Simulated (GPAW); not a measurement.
Records of electronic-structure calculations.

```cif
data_kcl
_symmetry_space_group_name_H-M 'Pm-3m'
_symmetry_Int_Tables_number 221
_cell_length_a 3.8392
_cell_length_b 3.8392
_cell_length_c 3.8392
_cell_angle_alpha 90.000
_cell_angle_beta 90.000
_cell_angle_gamma 90.000
_cell_volume 56.59
loop_
_atom_site_label
_atom_site_type_symbol
_atom_site_symmetry_multiplicity
_atom_site_Wyckoff_symbol
_atom_site_fract_x
_atom_site_fract_y
_atom_site_fract_z
_atom_site_occupancy
K1 K 1 a 0.00000 0.00000 0.00000 1
Cl1 Cl 1 b 0.50000 0.50000 0.50000 1
_calc_subject 'KCl (Pm-3m): one start, several treatments of the self-energy'
_calc_method 'DFT, LDA, plane waves, PAW (and 3 further levels or steps)'
_calc_program 'GPAW 26.7.0'
_calc_settings_of_one_run 'cutoff 450 eV, GPAW PAW setups 1.2.1 data release, 4×4×4 k-mesh, nbands 373'
_calc_cost '6 runs, 8.8 min in all on 4 MPI ranks of Arm Neoverse V1, shared host (the runs of this entry)'
_calc_notes 'The cell and positions are those that the Materials Project relaxed with its own functionals (PBE, PBE+U or r2SCAN), kept fixed. This is not the form that KCl usually takes at ambient conditions. Bands and cutoff are finite, so the gap is not at the basis limit. The miss can reach some tenths of an eV and take either sign; the mesh is an error of its own. The program warns of a poor linear fit in the extrapolation of some level, so the extrapolated values are rough. The 4×4×4 mesh is coarse for this cell, which bears on the long-range parts of exchange and screening.'
_calc_g0w0_godby_needs_plasmon_pole '7.230 eV'
_calc_one_shot_hse06 '6.145 eV'
_calc_g0w0_extrapolated_in_the_cutoff '7.437 eV'
_calc_one_shot_pbe0 '6.927 eV'
_calc_g0w0_full_frequency_hilbert_transform '7.278 eV'
_calc_known_limits 'not at the basis limit; coarse k mesh'
```

[Paths, hosts, dates, memory and timing lines, banners, echoed tables and standing remarks are left out of the program output.]

[Logs are printed without paths, hosts, clocks, repeated set-up lines and the standing remarks that a program may print on its own settings, such as how far it seeks lower states.]

[Runs of the session that timed out or met a known fault of the program may be left out.]

[Hosts, paths, dates, database ids (printed as entryN), source tags and the programs' standing remarks are cut or masked in the printed files.]
